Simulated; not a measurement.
# What YbH3 (Fm-3m) distorts into, part 2 of 2

Which phase does YbH3 (Fm-3m) fall into along its unstable mode, and how much energy does it gain?

DFT PBE, scalar-relativistic, plane waves, PAW.

So far, highest frequency on the path or at a solved wavevector (cm⁻¹): step 2 (the dispersion) 1111. Also lowest frequency on the path (cm⁻¹): step 2 -124.

## 6. Relaxing from the distorted cell

Starting from the lowest point found, all atoms and the cell are let go, so that strain and other modes of the same symmetry can join in.

input.yaml

```yaml
crystal:
  lattice:
    - [0.0, -2.5362794435, -2.5362794435]
    - [0.0, 2.5362794435, -2.5362794435]
    - [5.0725588869, 0.0, 0.0]
  atoms:
    - { symbol: Yb, position: [0.0, 0.0, 0.0023217961] }
    - { symbol: Yb, position: [0.5, 0.5, 0.4976782039] }
    - { symbol: H, position: [0.0, 0.5, 0.25] }
    - { symbol: H, position: [0.5, 0.0, 0.75] }
    - { symbol: H, position: [0.0, 0.5, 0.75] }
    - { symbol: H, position: [0.5, 0.0, 0.25] }
    - { symbol: H, position: [0.5, 0.5, 0.0275994825] }
    - { symbol: H, position: [0.0, 0.0, 0.4724005175] }
kpoints:
  mp_grid: { grid: [10, 10, 8] }
hamiltonian:
  xc: pbe
scf:
  occupations: { method: methfessel_paxton, width: 0.2 }
output:
  forces: true
  stress: true
  eigenvalues: true
relax:
  adjacent_minimum: "off"
  f_tol: 0.002
  max_steps: 120
  cell: { stress_tol: 0.03 }
```

Launch:

```bash
$ dft run input.yaml --threads 8 --pin off --max-ram 14336MiB --backend cpu --events-out ev --progress --plain --runs-dir out
```

Numbers of over 12 decimals in the logs are rounded to 6 here.

What it wrote:

```text
[...]
Crystal: 8 atoms, lattice volume = 65.261 Å³
Basis set: ecut = 420 eV, 1245 PW (Γ), exchange–correlation on 48×48×72 points (8 copies of the dense FFT grid, shifted against one another)
Bands: 35, of which v1, the nominal top of the filled ones, is band 27 counted from 1 (26 counted from 0)
Symmetry: 16 space group operations
[...]
k-points: 105 of 800
[...]
SCF iter   1: F=—  HF=-27691.602542 eV  |F-HF|=—  |Δ(HF+E_count)|=         —  Δρ=1.77e-1  dr2=1.92e1  ethr=3.10e-3  ⟨swp⟩=5.6  Hψ=14392  notcnv=0
[...]
SCF iter  13: F=-27688.318165 eV  HF=-27688.318165 eV  |F-HF|=1.13e-8  |Δ(HF+E_count)|=   9.36e-9  S|Δr|=    0.00e0  Δρ=3.88e-6  dr2=4.59e-9  ethr=7.09e-11  ⟨swp⟩=5.0  Hψ=14666  notcnv=0
SCF 1 converged in 13 iterations: F = -27688.318165 eV  dr2 = 4.59e-9
[...]
relax step   1: F+E_penalty+E_count = -27688.31816512 eV  Δ(F+E_penalty+E_count) = +0.000e0 eV  max|allowed force component| = 9.353e-2 eV/Å  Δτ_max = 0.0000 Å  P = +0.252 GPa  Ω = 65.261 Å³  (13 SCF iters, dr2 threshold 1.00e-7 eV, accepted)
Crystal: 8 atoms, lattice volume = 65.809 Å³
Basis set: ecut = 420 eV, 1261 PW (Γ), exchange–correlation on 48×48×72 points (8 copies of the dense FFT grid, shifted against one another)
[...]
iter 1 solved again at ethr=2.36e-5 eV; its pass at ethr=3.10e-3 eV (dr2=1.27e-2 eV) is discarded
[...]
SCF iter   8: F=-27688.300381 eV  HF=-27688.300381 eV  |F-HF|=7.31e-8  |Δ(HF+E_count)|=   2.16e-6  S|Δr|=    0.00e0  Δρ=1.88e-5  dr2=3.20e-7  ethr=1.48e-9  ⟨swp⟩=7.2  Hψ=24537  notcnv=0
[...]
SCF 2 converged in 8 iterations: F = -27688.300381 eV  dr2 = 3.20e-7
[...]
relax step   2: F+E_penalty+E_count = -27688.30038137 eV  Δ(F+E_penalty+E_count) = +1.778e-2 eV  max|allowed force component| = 4.669e-1 eV/Å  Δτ_max = 0.0440 Å  P = -0.293 GPa  Ω = 65.809 Å³  energy of the carried Pulay correction = -6.404e-4 eV  (8 SCF iters, dr2 threshold 8.00e-7 eV, rejected (line search))
Crystal: 8 atoms, lattice volume = 65.449 Å³
[...]
SCF iter  13: F=-27688.319758 eV  HF=-27688.319758 eV  |F-HF|=0.00e0  |Δ(HF+E_count)|=  7.28e-12  S|Δr|=    0.00e0  Δρ=7.79e-8  dr2=2.37e-12  ethr=1.00e-12  ⟨swp⟩=6.9  Hψ=20166  notcnv=0
[...]
SCF 3 converged in 13 iterations: F = -27688.319758 eV  dr2 = 2.37e-12
relax step   3: F+E_penalty+E_count = -27688.31975786 eV  Δ(F+E_penalty+E_count) = -1.593e-3 eV  max|allowed force component| = 5.515e-3 eV/Å  Δτ_max = 0.0087 Å  P = +0.026 GPa  Ω = 65.449 Å³  energy of the carried Pulay correction = -2.208e-4 eV  (13 SCF iters, accepted)
[...]
relax step   4: F+E_penalty+E_count = -27688.31980936 eV  Δ(F+E_penalty+E_count) = -5.151e-5 eV  max|allowed force component| = 7.252e-3 eV/Å  Δτ_max = 0.0029 Å  P = -0.005 GPa  Ω = 65.479 Å³  energy of the carried Pulay correction = -2.558e-4 eV  (6 SCF iters, dr2 threshold 4.42e-8 eV, accepted)
[...]
relax step   5: F+E_penalty+E_count = -27688.31987669 eV  Δ(F+E_penalty+E_count) = -6.732e-5 eV  max|allowed force component| = 5.613e-3 eV/Å  Δτ_max = 0.0055 Å  P = +0.012 GPa  Ω = 65.484 Å³  energy of the carried Pulay correction = -2.612e-4 eV  (8 SCF iters, dr2 threshold 3.29e-9 eV, accepted)
[...]
relax step   6: F+E_penalty+E_count = -27688.31992667 eV  Δ(F+E_penalty+E_count) = -4.998e-5 eV  max|allowed force component| = 1.451e-3 eV/Å  Δτ_max = 0.0133 Å  P = +0.002 GPa  Ω = 65.532 Å³  energy of the carried Pulay correction = -3.181e-4 eV  (9 SCF iters, dr2 threshold 1.97e-9 eV, accepted)
[...]
relax step   7: F+E_penalty+E_count = -27688.31991645 eV  Δ(F+E_penalty+E_count) = +1.022e-5 eV  max|allowed force component| = 6.242e-4 eV/Å  Δτ_max = 0.0056 Å  P = +0.006 GPa  Ω = 65.548 Å³  energy of the carried Pulay correction = -3.366e-4 eV  (10 SCF iters, accepted)
[...]
SCF iter   5: F=-27688.320293 eV  HF=-27688.320293 eV  |F-HF|=1.86e-10  |Δ(HF+E_count)|=  4.66e-10  S|Δr|=    0.00e0  Δρ=3.98e-7  dr2=2.83e-11  ethr=1.00e-12  ⟨swp⟩=9.5  Hψ=25203  notcnv=0
SCF 8 converged in 5 iterations: F = -27688.320293 eV  dr2 = 2.83e-11
relax step   8: F+E_penalty+E_count = -27688.32029307 eV  Δ(F+E_penalty+E_count) = -3.766e-4 eV  max|allowed force component| = 5.748e-4 eV/Å  Δτ_max = 0.0000 Å  P = +0.009 GPa  Ω = 65.548 Å³  stress off target by 1.81e-2 GPa  SCF on the basis re-selected at this cell (its energy is not comparable with the rows above)  (5 SCF iters)
basis re-selected at this cell: Δ(F+E_penalty+E_count) = -3.766e-4 eV, ΔP = +0.003 GPa vs the last step (what re-selecting the basis moved, of the pressure what is left beyond the Pulay correction that the steps carried, after the strain that the cell walked since its last selection, with what the two solves' SCF thresholds leave and, on support functions, any second-order correction that the steps lacked; it is no m [...]
SCF converged after 5 iterations
[...]
Free energy (F): -27688.320293 eV
[...]
Internal energy: -27688.533814 eV  (E = F + TS)
E sigma→0 (E₀):  -27688.373673 eV
Entropy (-TS):   0.213521 eV (26.690 meV/atom)
Fermi energy:    11.942876 eV
[...]
--- Forces (eV/Å), atoms counted from 1 ---
  atom   1  Yb    -0.00057483     0.00000000     0.00000000
  atom   2  Yb     0.00057483     0.00000000     0.00000000
  atom   3  H      0.00000000     0.00000000     0.00000000
  atom   4  H      0.00000000     0.00000000    -0.00000000
  atom   5  H     -0.00000000    -0.00000000    -0.00000000
  atom   6  H     -0.00000000     0.00000000     0.00000000
  atom   7  H     -0.00041331     0.00000000     0.00000000
  atom   8  H      0.00041331     0.00000000     0.00000000
  max |Σ_I F_I| component: 5.42e-19 eV/Å
--- Stress (GPa, compression-positive) ---
        0.018098       0.000000       0.000000
        0.000000       0.003978       0.000000
        0.000000       0.000000       0.003978
  P = ⅓ Tr σ = 0.0087 GPa (0.087 kbar)
--- Band table (eV; the first three rows and the last of 105) ---
  k-point 0: bands = [... 23 lower, 11.7280, 11.7280, 11.7947, 13.4015, 14.8294, 15.0517, 15.1193, 15.1193, ... 4 higher]
  k-point 1: bands = [... 23 lower, 11.7223, 11.7223, 11.8108, 12.9806, 14.6667, 15.1892, 15.1892, 15.7046, ... 4 higher]
  k-point 2: bands = [... 23 lower, 11.7070, 11.7286, 11.8634, 12.4245, 14.1098, 15.3986, 15.3986, 16.9562, ... 4 higher]
  k-point 104: bands = [... 23 lower, 11.7174, 11.7317, 11.7317, 11.7334, 11.7334, 14.9201, 14.9201, 19.8263, ... 4 higher]
--- Relaxed structure (7 steps of the walk, 6 accepted, 1 SCFs on fresh bases) ---
  F+E_penalty+E_count = -27688.32029307 eV   max|allowed force component| = 5.748e-4 eV/Å   (the final SCF, on the basis selected at the relaxed cell)
  cell:  # Å, volume = 65.5482 Å³
    - [0, -2.529230, -2.529230]
    - [0, 2.529230, -2.529230]
    - [5.123353, 0, 0.0]
  atoms:
    - { symbol: Yb, position: [0, 0, 0.00476466] }
    - { symbol: Yb, position: [0.500000, 0.500000, 0.495235] }
    - { symbol: H, position: [0.0, 0.500000, 0.250000] }
    - { symbol: H, position: [0.500000, 0.0, 0.75] }
    - { symbol: H, position: [0.0, 0.500000, 0.75] }
    - { symbol: H, position: [0.500000, 0.0, 0.250000] }
    - { symbol: H, position: [0.500000, 0.500000, 0.032855] }
    - { symbol: H, position: [0, 0, 0.467145] }
```

It took 18 s on 8 threads of Intel Xeon Platinum 8259CL at 2.50GHz (Skylake/Cascade Lake), shared host; peak memory 0.63 GiB.

Relaxation path:

```tsv
step	energy less that of the first step (eV)	largest force component (eV/Å)	pressure (GPa)	volume (Å³)
1	0.0000	0.0935	0.25	65.26
2	0.0178	0.4669	-0.29	65.81
3	-0.0016	0.0055	0.03	65.45
4	-0.0016	0.0073	0.00	65.48
5	-0.0017	0.0056	0.01	65.48
6	-0.0018	0.0015	0.00	65.53
7	-0.0018	0.0006	0.01	65.55
8*	-0.0021	0.0006	0.01	65.55
```

Relaxation steps marked * repeat the geometry before them on a plane-wave basis chosen anew for their cell, so energy and pressure can jump there. Relaxation step 2 was tried and not accepted.

Forces are held to the 16 operations that the run works with; a distortion that breaks them can't arise in this run.

```tsv
conventional cell, symmetrised	before	after	change
a (Å)	3.587	3.577	-0.3 %
b (Å)	3.587	3.577	-0.3 %
c (Å)	5.073	5.123	+1.0 %
volume (Å³/atom)	8.16	8.19	+0.4 %
```

The atoms that moved most (Å, as changes of fractional coordinates times the final cell):

```tsv
atom	dx	dy	dz	length
H7	0.027	0.000	0.000	0.027
H8	-0.027	0.000	0.000	0.027
Yb2	-0.013	0.000	0.000	0.013
Yb1	0.013	0.000	0.000	0.013
```

This step gave:

```yaml
pressure: 0.008685 GPa
volume_per_atom: 8.194 Å³
```

The distorted start has space group P4/nmm; the relaxation ends in P4/nmm.

## 7. The new phase in its own primitive cell

The relaxed structure is symmetrised, reduced to its primitive cell and relaxed tightly, as its phonons need.

input.yaml, the sections that differ from step 6:

```yaml
crystal:
  lattice:
    - [3.5768714831, 0.0, 0.0]
    - [0.0, 3.5768714831, 0.0]
    - [0.0, 0.0, 5.123352621]
  atoms:
    - { symbol: Yb, position: [0.5, 0.0, 0.7547646594] }
    - { symbol: Yb, position: [0.0, 0.5, 0.2452353406] }
    - { symbol: H, position: [0.5, 0.5, 0.0] }
    - { symbol: H, position: [0.0, 0.0, 0.5] }
    - { symbol: H, position: [0.5, 0.5, 0.5] }
    - { symbol: H, position: [0.0, 0.0, 0.0] }
    - { symbol: H, position: [0.0, 0.5, 0.7828551058] }
    - { symbol: H, position: [0.5, 0.0, 0.2171448942] }
relax:
  adjacent_minimum: "off"
  f_tol: 0.001
  max_steps: 60
  cell: { stress_tol: 0.01 }
# kpoints, hamiltonian, scf, output: as in step 6
```

What it wrote:

```text
[...]
Crystal: 8 atoms, lattice volume = 65.548 Å³
Basis set: ecut = 420 eV, 1261 PW (Γ), exchange–correlation on 48×48×72 points (8 copies of the dense FFT grid, shifted against one another)
Bands: 35, of which v1, the nominal top of the filled ones, is band 27 counted from 1 (26 counted from 0)
Symmetry: 16 space group operations
[...]
k-points: 105 of 800
[...]
- [3.576836, 0, 0]
    - [0, 3.576836, 0]
    - [0, 0, 5.123958]
  atoms:
    - { symbol: Yb, position: [0.500000, 0, 0.754764] }
    - { symbol: Yb, position: [0, 0.500000, 0.245236] }
    - { symbol: H, position: [0.500000, 0.500000, 0.0] }
    - { symbol: H, position: [0, 0.0, 0.500000] }
    - { symbol: H, position: [0.500000, 0.500000, 0.500000] }
    - { symbol: H, position: [0, 0.0, 0] }
    - { symbol: H, position: [0, 0.500000, 0.782828] }
    - { symbol: H, position: [0.500000, 0, 0.217172] }
[key lines of the parts left out:]
SCF converged after 5 iterations
Free energy (F): -27688.320294 eV
Fermi energy:    11.941327 eV
P = ⅓ Tr σ = -0.0004 GPa (-0.004 kbar)
```

Run time: 9.6 s. Hardware: 8 threads; peak memory 0.63 GiB.

Little changed from the start: no atom moved by 0.005 Å and no cell edge by 0.1 %.

This step gave:

```
pressure : -3.74e-4 GPa
```

The largest force component left is 0.33 meV/Å and the pressure is 0.000 GPa, within the tolerances set. The cell now holds 8.19 Å³/atom.

## 8. Modes of the new phase, k-mesh 10×10×8

A relaxed structure may still be a saddle point, so its zone-centre modes are computed. No field response is asked, since the mesh shows no gap.

input.yaml

```yaml
crystal:
  lattice:
    - [3.576835939, 0.0, 0.0]
    - [0.0, 3.576835939, 0.0]
    - [0.0, 0.0, 5.1239581832]
  atoms:
    - { symbol: Yb, position: [0.5, 0.0, 0.7547638402] }
    - { symbol: Yb, position: [0.0, 0.5, 0.2452361598] }
    - { symbol: H, position: [0.5, 0.5, 0.0] }
    - { symbol: H, position: [0.0, 0.0, 0.5] }
    - { symbol: H, position: [0.5, 0.5, 0.5] }
    - { symbol: H, position: [0.0, 0.0, 0.0] }
    - { symbol: H, position: [0.0, 0.5, 0.7828277314] }
    - { symbol: H, position: [0.5, 0.0, 0.2171722686] }
kpoints:
  mp_grid: { grid: [10, 10, 8] }
hamiltonian:
  xc: pbe
scf:
  occupations: { method: methfessel_paxton, width: 0.2 }
output:
  eigenvalues: true
phonons:
  method: dfpt
```

What it wrote:

```text
zone centre: on kpoints.mp_grid the ground state, and the responses unless they are solved on pairs of k-points, stand on 180 of the mesh's 800 k-points, reduced under 4 symmetry operations, with k and −k counted as one. Each operation leaves every solved displacement unchanged or reverses it
[...]
Crystal: 8 atoms, lattice volume = 65.555 Å³
Basis set: ecut = 420 eV, 1261 PW (Γ), exchange–correlation on 48×48×72 points (8 copies of the dense FFT grid, shifted against one another)
Bands: 35, of which v1, the nominal top of the filled ones, is band 27 counted from 1 (26 counted from 0)
Symmetry: 16 space group operations
k-points: 180 of 800 (irreducible under 4 space group operations, time reversal used)
[...]
SCF iter   1: F=—  HF=-27691.589312 eV  |F-HF|=—  |Δ(HF+E_count)|=         —  Δρ=1.76e-1  dr2=1.91e1  ethr=3.10e-3  ⟨swp⟩=5.5  Hψ=24584  notcnv=0
[...]
SCF iter  17: F=-27688.320294 eV  HF=-27688.320294 eV  |F-HF|=1.46e-11  |Δ(HF+E_count)|=  1.46e-11  S|Δr|=    0.00e0  Δρ=2.96e-8  dr2=4.59e-13  ethr=1.00e-12  ⟨swp⟩=6.5  Hψ=32049  notcnv=0
SCF 1 converged in 17 iterations: F = -27688.320294 eV  dr2 = 4.59e-13
[...]
DFPT response loops at Γ: preconditioner auto → Kerker (q_TF=auto, 2.642 Å⁻¹) (partly filled bands, converged f_vac=0.000); β = 1.00, the filter's whole step (`scf.mixing.beta` (0.50) is not read by the response loops under this deck's `scf.mixing.preconditioner`; to damp them name `kerker` or `kerker_dos`, under which they read `scf.mixing.beta`, and type it under 1.00, their step now; both keys bind the ground state too); Broyden in place of MSR1
SCF converged after 17 iterations
[...]
Free energy (F): -27688.320294 eV
[...]
Internal energy: -27688.533839 eV  (E = F + TS)
E sigma→0 (E₀):  -27688.373680 eV
Entropy (-TS):   0.213545 eV (26.693 meV/atom)
Fermi energy:    11.941328 eV
[...]
--- Band table (eV; the first three rows and the last of 180) ---
  k-point 0: bands = [... 23 lower, 11.7265, 11.7265, 11.7931, 13.3998, 14.8273, 15.0496, 15.1181, 15.1181, ... 4 higher]
  k-point 1: bands = [... 23 lower, 11.7208, 11.7208, 11.8092, 12.9789, 14.6643, 15.1881, 15.1881, 15.7024, ... 4 higher]
  k-point 2: bands = [... 23 lower, 11.7055, 11.7271, 11.8617, 12.4229, 14.1070, 15.3975, 15.3975, 16.9538, ... 4 higher]
  k-point 179: bands = [... 23 lower, 11.7159, 11.7302, 11.7302, 11.7318, 11.7318, 14.9183, 14.9183, 19.8236, ... 4 higher]
--- Phonons (Γ-DFPT): 8 representative perturbations + reference, on 180 of 800 k-points (Σ response iterations 46) ---
  k mesh reduced under 4 symmetry operations, with k and −k counted as one. Each operation leaves every solved displacement unchanged or reverses it
  ASR residual: 5.180e-5 → 0.000e0 eV/Å²; symmetrization residual: 2.177e-7 eV/Å²
  ASR residual per site (eV/Å²): 3.91e-6 3.91e-6 4.15e-5 5.18e-5 5.18e-5 4.15e-5 1.14e-5 1.14e-5
  Γ frequencies (cm⁻¹): 0.00 0.00 0.00 85.18 85.18 128.35 465.46 527.35 527.35 530.06 530.06 600.22 951.63 997.80 997.80 1016.20 1041.22 1041.22 1051.42 1051.42 1064.36 1095.74 1105.36 1105.36
  non-analytic LO–TO correction: not included (Born effective charges unavailable; polar crystals: no LO–TO splitting at Γ)
```

Wall time 62 s (8 threads); peak memory 1.6 GiB; 7 min of CPU time.

Numbers from this step:

| Item | Value |
| --- | --- |
| sum-rule residual before enforcement | 5.18e-5 eV/Å² |
| point group | 4/mmm |
| highest optical mode at the zone centre (no LO-TO term) | 1105 cm⁻¹ |
| lowest optical zone-centre mode | 85.18 cm⁻¹ |

Patterns of degenerate modes are one choice out of their space. The modes at Γ (shares of kinetic energy by element, %):

```tsv
mode	frequency (cm⁻¹)	symmetry	Yb %	H %
1	0.0	acoustic	98	2
2	0.0	acoustic	98	2
3	0.0	acoustic	98	2
4	85.2	Eg	99	1
5	85.2	Eg	99	1
6	128.3	A1g	98	2
7	465.5	A1g	2	98
8	527.4	Eg	1	99
9	527.4	Eg	1	99
10	530.1	Eu	1	99
11	530.1	Eu	1	99
12	600.2	A2u	1	99
13	951.6	B1g	0	100
14	997.8	Eu	0	100
15	997.8	Eu	0	100
16	1016.2	A2u	1	99
17	1041.2	Eg	0	100
18	1041.2	Eg	0	100
19	1051.4	Eu	0	100
20	1051.4	Eu	0	100
21	1064.4	A2u	0	100
22	1095.7	B1g	0	100
23	1105.4	Eg	0	100
24	1105.4	Eg	0	100
```

Displacements in mode 4 (85.2 cm⁻¹), the largest set to 1:
```
Yb1  0.00  0.74  0.00
Yb2  0.00 -0.74  0.00
H3   0.00  0.42  0.00
H4   0.00 -0.38  0.00
H5   0.00  0.38  0.00
H6   0.00 -0.42  0.00
H7   0.00 -1.00  0.00
H8   0.00  1.00  0.00
```

Displacements in mode 15 (997.8 cm⁻¹), the largest set to 1:
```
Yb1  0.00 -0.01  0.00
Yb2  0.00 -0.01  0.00
H3   0.00  0.09  0.00
H4   0.00  1.00  0.00
H5   0.00  1.00  0.00
H6   0.00  0.09  0.00
H7   0.00 -0.20  0.00
H8   0.00 -0.20  0.00
```

Before it was imposed, the acoustic sum rule was missed by 5.2e-5 eV/Å². Small misses are needed for a sound result but don't prove that mesh and cutoff are converged. The lowest optical mode is real, 85.2 cm⁻¹.

## 9. The phases reached

The phases reached along the modes that were followed are set side by side.

Energies are those of the first relaxation, on the mesh of the frozen mode; space group, volume and gap are those of the last relaxation. Phases, by row:

```tsv
mode frozen in	space group	energy from parent (meV/atom)	volume (Å³/atom)	gap on mesh (eV)	lowest zone-centre optical mode (cm⁻¹)	largest shift (Å)
parent	Fm-3m	0	8.158	0	–	–
q = (0, -0.5, -0.5), 124i cm⁻¹	P4/nmm	-0.42	8.19	0	85.2	0.168
```

## 10. Outcome

* unstable mode of the parent: q = (0, -0.5, -0.5), 124i cm⁻¹
* depth at the lowest point sampled: 0.114 meV/atom
* largest atomic shift at that point: 0.14 Å
* space group reached (within 0.01 Å): P4/nmm
* energy gained over the parent (first relaxation, on the mesh of the frozen mode): 0.424 meV/atom
* volume per atom, phase reached: 8.19 Å³
* lowest optical zone-centre mode, phase reached: 85.2 cm⁻¹
* highest optical mode at the zone centre (no LO-TO term), phase reached: 1105 cm⁻¹

Along this mode the structure falls into P4/nmm, 0.424 meV/atom below the parent. At the parent's cell the well is 0.114 meV/atom deep on the steps tried, with its lowest point at a shift of 0.14 Å. Relaxing atoms and cell changes the gain by +0.31 meV/atom against the lowest step (energies at zero smearing). Most of the total comes from this relaxation. The new phase has no imaginary mode at the zone centre of its cell; other wavevectors were not checked. How so shallow a well moves with the k mesh was not tested. Each path keeps the symmetry of its pattern, so a lower phase may lie along a pattern not tried. With no gap, or one that is small against the smearing, the frequencies hang on the k mesh and the smearing, most of all near Kohn anomalies. The phonon runs are without spin polarisation, although the cell has an odd electron count. The 4f shell is treated without a U, so valence and screening may be off. Spin-orbit coupling is left out, which can matter for the heavy elements here. A phonon run warned that its eigensolver left some bands unconverged in a pass.

[Logs are printed without paths, hosts, clocks, repeated set-up lines and the standing remarks that a program may print on its own settings, such as how far it seeks lower states.]

[Hosts, paths, dates, database ids (printed as entryN), source tags and the programs' standing remarks are cut or masked in the printed files.]
